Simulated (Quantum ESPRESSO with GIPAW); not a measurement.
# B5H9: NMR parameters from first principles, part 2 of 2

Wanted: NMR shieldings for each site of B5H9.

Quantum ESPRESSO with GIPAW; PBEsol.

So far. Step 2 (Ground state): It converged in 11 cycles to an estimated accuracy of 7e-11 Ry, on 13 irreducible k-points.

## 3. Shieldings (continued)

Level of this step: DFT, PBEsol, plane-wave PAW (pslibrary 1.0.0 recipes), scalar-relativistic, GIPAW shieldings (Quantum ESPRESSO with GIPAW).

The f-sum rule is met to 0.0027 of 23.8 (0.01 %). Converged shieldings require that this miss be small, but a small miss does not prove them.

From the symmetric part of each tensor, with principal values σ11 ≤ σ22 ≤ σ33: σ_iso is their mean, the span is σ33 − σ11 and the skew 3(σ_iso − σ22)/span. (gipaw.x prints an anisotropy in another convention.)

| site | atom no. | atoms in cell | σ_iso (ppm) | span (ppm) | skew |
| --- | --- | --- | --- | --- | --- |
| B(1) | 1 | 4 | 105.6 | 35.6 | 0.81 |
| B(2) | 5 | 1 | 145.3 | 4.8 | -1.00 |
| H(1) | 6 | 4 | 25.93 | 7.35 | -0.37 |
| H(2) | 10 | 1 | 24.63 | 14.12 | 1.00 |
| H(3) | 11 | 4 | 20.49 | 9.42 | 0.80 |

The macroscopic shape term is switched off. For a spherical sample the valence susceptibility of this run would add about 7 ppm to every site, a rough estimate, since the susceptibility converges slowly and lacks part of the PAW terms. Differences within the crystal don't depend on it, but shieldings of different compounds can't be compared to better than a few ppm without it.

An axis of order three or more runs through B(2) and H(2), so two principal values coincide and the skew is ±1. In this run the largest span is that of B(1) (site symmetry m), with principal values 92.6, 96.0 and 128.3 ppm. On H(2) the most shielded direction lies along its short bond to B.

11B also has a quadrupolar coupling here. It is not given: on PAW files the efg job of this gipaw.x leaves out the augmentation charge of neighbouring atoms and can miss by tens of per cent.

## 4. From shieldings to shifts

Spectra are read against a reference compound, and shifts rise as shieldings fall. A slope other than one corrects for the functional's tendency to overstate or understate differences of shielding. For ¹H and ⁷Li, with little paramagnetic shielding, slope and scatter come mostly from geometry, vibration and the shape term.

Shifts follow from reference lines fitted to measured solids with this functional and these files. 11B: δ = (95.8 − σ), zero at BF3.Et2O, fitted to 4 measured values, from BN, Ca(BH4)2 and LiBH4, with a scatter of 2.2 ppm r.m.s., with σ taken with the shape term of a sphere (7.1 ppm here); 1H: δ = (29.71 − σ) / 1.204, zero at TMS, fitted to 11 measured values, from Ca(BH4)2, Ca(OH)2, CsH2PO4, LiBH4, LiH, MgH2, NaH, NaOH and NH4H2PO4, with a scatter of 0.61 ppm r.m.s., with σ taken with the shape term of a sphere (7.1 ppm here). Kinds of site that fitted badly were split off after the misses were seen, so the scatter is that of the points kept.

Covalently bonded atoms count as neighbours within 1.18 times the sum of their radii. Otherwise a cation's neighbours lie within 1.2 times its shortest bond (1.3 for large cations, each anion's radius taken off where they differ), and an anion's are the cations that count it.

| site | atom no. | atoms in cell | surroundings | bonds (Å) | δ_iso (ppm) |
| --- | --- | --- | --- | --- | --- |
| B(1) | 1 | 4 | BH3B3 | 1.19 to 1.78 | -16.9 |
| B(2) | 5 | 1 | BHB4 | 1.20 to 1.69 | -56.5 |
| H(1) | 6 | 4 | bound to B2 | 1.354 | -2.72 |
| H(2) | 10 | 1 | bound to B | 1.196 | -1.65 |
| H(3) | 11 | 4 | bound to B | 1.195 | 1.79 |

By surroundings the B shifts are 5-coordinate: -56.5; 6-coordinate: -16.9 ppm. By surroundings the H shifts are 2-coordinate: -2.72; 1-coordinate: -1.65 to 1.79 ppm.

Simulated spectrum: 1H MAS at 40 kHz, 23.5 T (1000.6 MHz), lines broadened by 0.5 ppm; rigid lattice, with dipolar and J couplings left out. Lines over 1.5 % of the strongest (ppm: area): 1.79: 1.00, -1.65: 0.25, -2.72: 1.00.

At this broadening the 3 isotropic lines are resolved; in a real sample the residual dipolar coupling among these abundant spins may hide that.

## 5. Cost against result

Each row names what was changed: another mesh tests the sampling of the zone; another functional shows how far the paramagnetic term hangs on the exchange-correlation form.

Changes of σ_iso (ppm) against the run above (PBEsol, cutoffs 55 and 330 Ry, mesh 4×4×4, 14 min). Times are CPU times of pw.x and gipaw.x together, on 4 MPI ranks of Intel Xeon Platinum 8175M at 2.50GHz (Skylake/Cascade Lake), shared host; on a shared host they are rough.

| run | CPU time | f-sum miss | B(1) | B(2) | H(1) | H(2) | H(3) |
| --- | --- | --- | --- | --- | --- | --- | --- |
| mesh 5×5×5 | 20 min | 1.0e-4 | -0.0 | -0.0 | -0.00 | -0.00 | +0.00 |
| LDA | 14 min | 0.0031 | -3.5 | -3.3 | -0.27 | -0.34 | -0.35 |

The largest move is -3.5 ppm, on B(1), from LDA.

## 6. Summary of results

* 11B shift: -16.9, -56.5 ppm
* 1H shift: 1.79, -1.65, -2.72 ppm

What this shows: 11B has 2 sites, in the ratio 4:1: B(1) (BH3B3) at a shift of -16.9 and B(2) (BHB4) at a shift of -56.5 ppm. 1H has 3 sites, in the ratio 4:1:4: H(3) (bound to B) at a shift of 1.79, H(2) (bound to B) at a shift of -1.65 and H(1) (bound to B2) at a shift of -2.72 ppm. Going to mesh 5×5×5 changes no isotropic shielding by more than 0.0057 ppm, so the main run is converged in that respect. A higher cutoff was not carried through on these files. The largest change with the functional is 3.5 ppm in absolute shielding; part of that drops out once each functional has its own reference line. Hydrogen's values are less sure: spans of ¹H carry errors of some ppm on PAW files, the bulk susceptibility matters on its narrow scale, and it is treated as a fixed classical nucleus at 0 K. This build of gipaw.x prints that it is not audited and that its numbers are no references by themselves. It also reports spline_ps as false although the input sets it; why was not traced.

[Hosts, paths, dates, database ids (printed as entryN), source tags and the programs' standing remarks are cut or masked in the printed files.]

[Where no reference line passes its bar on scatter, no shift is given, so a measured shift of this compound may stand uncompared.]

[This study's Quantum ESPRESSO runs used a patched development version (8.0dev).]
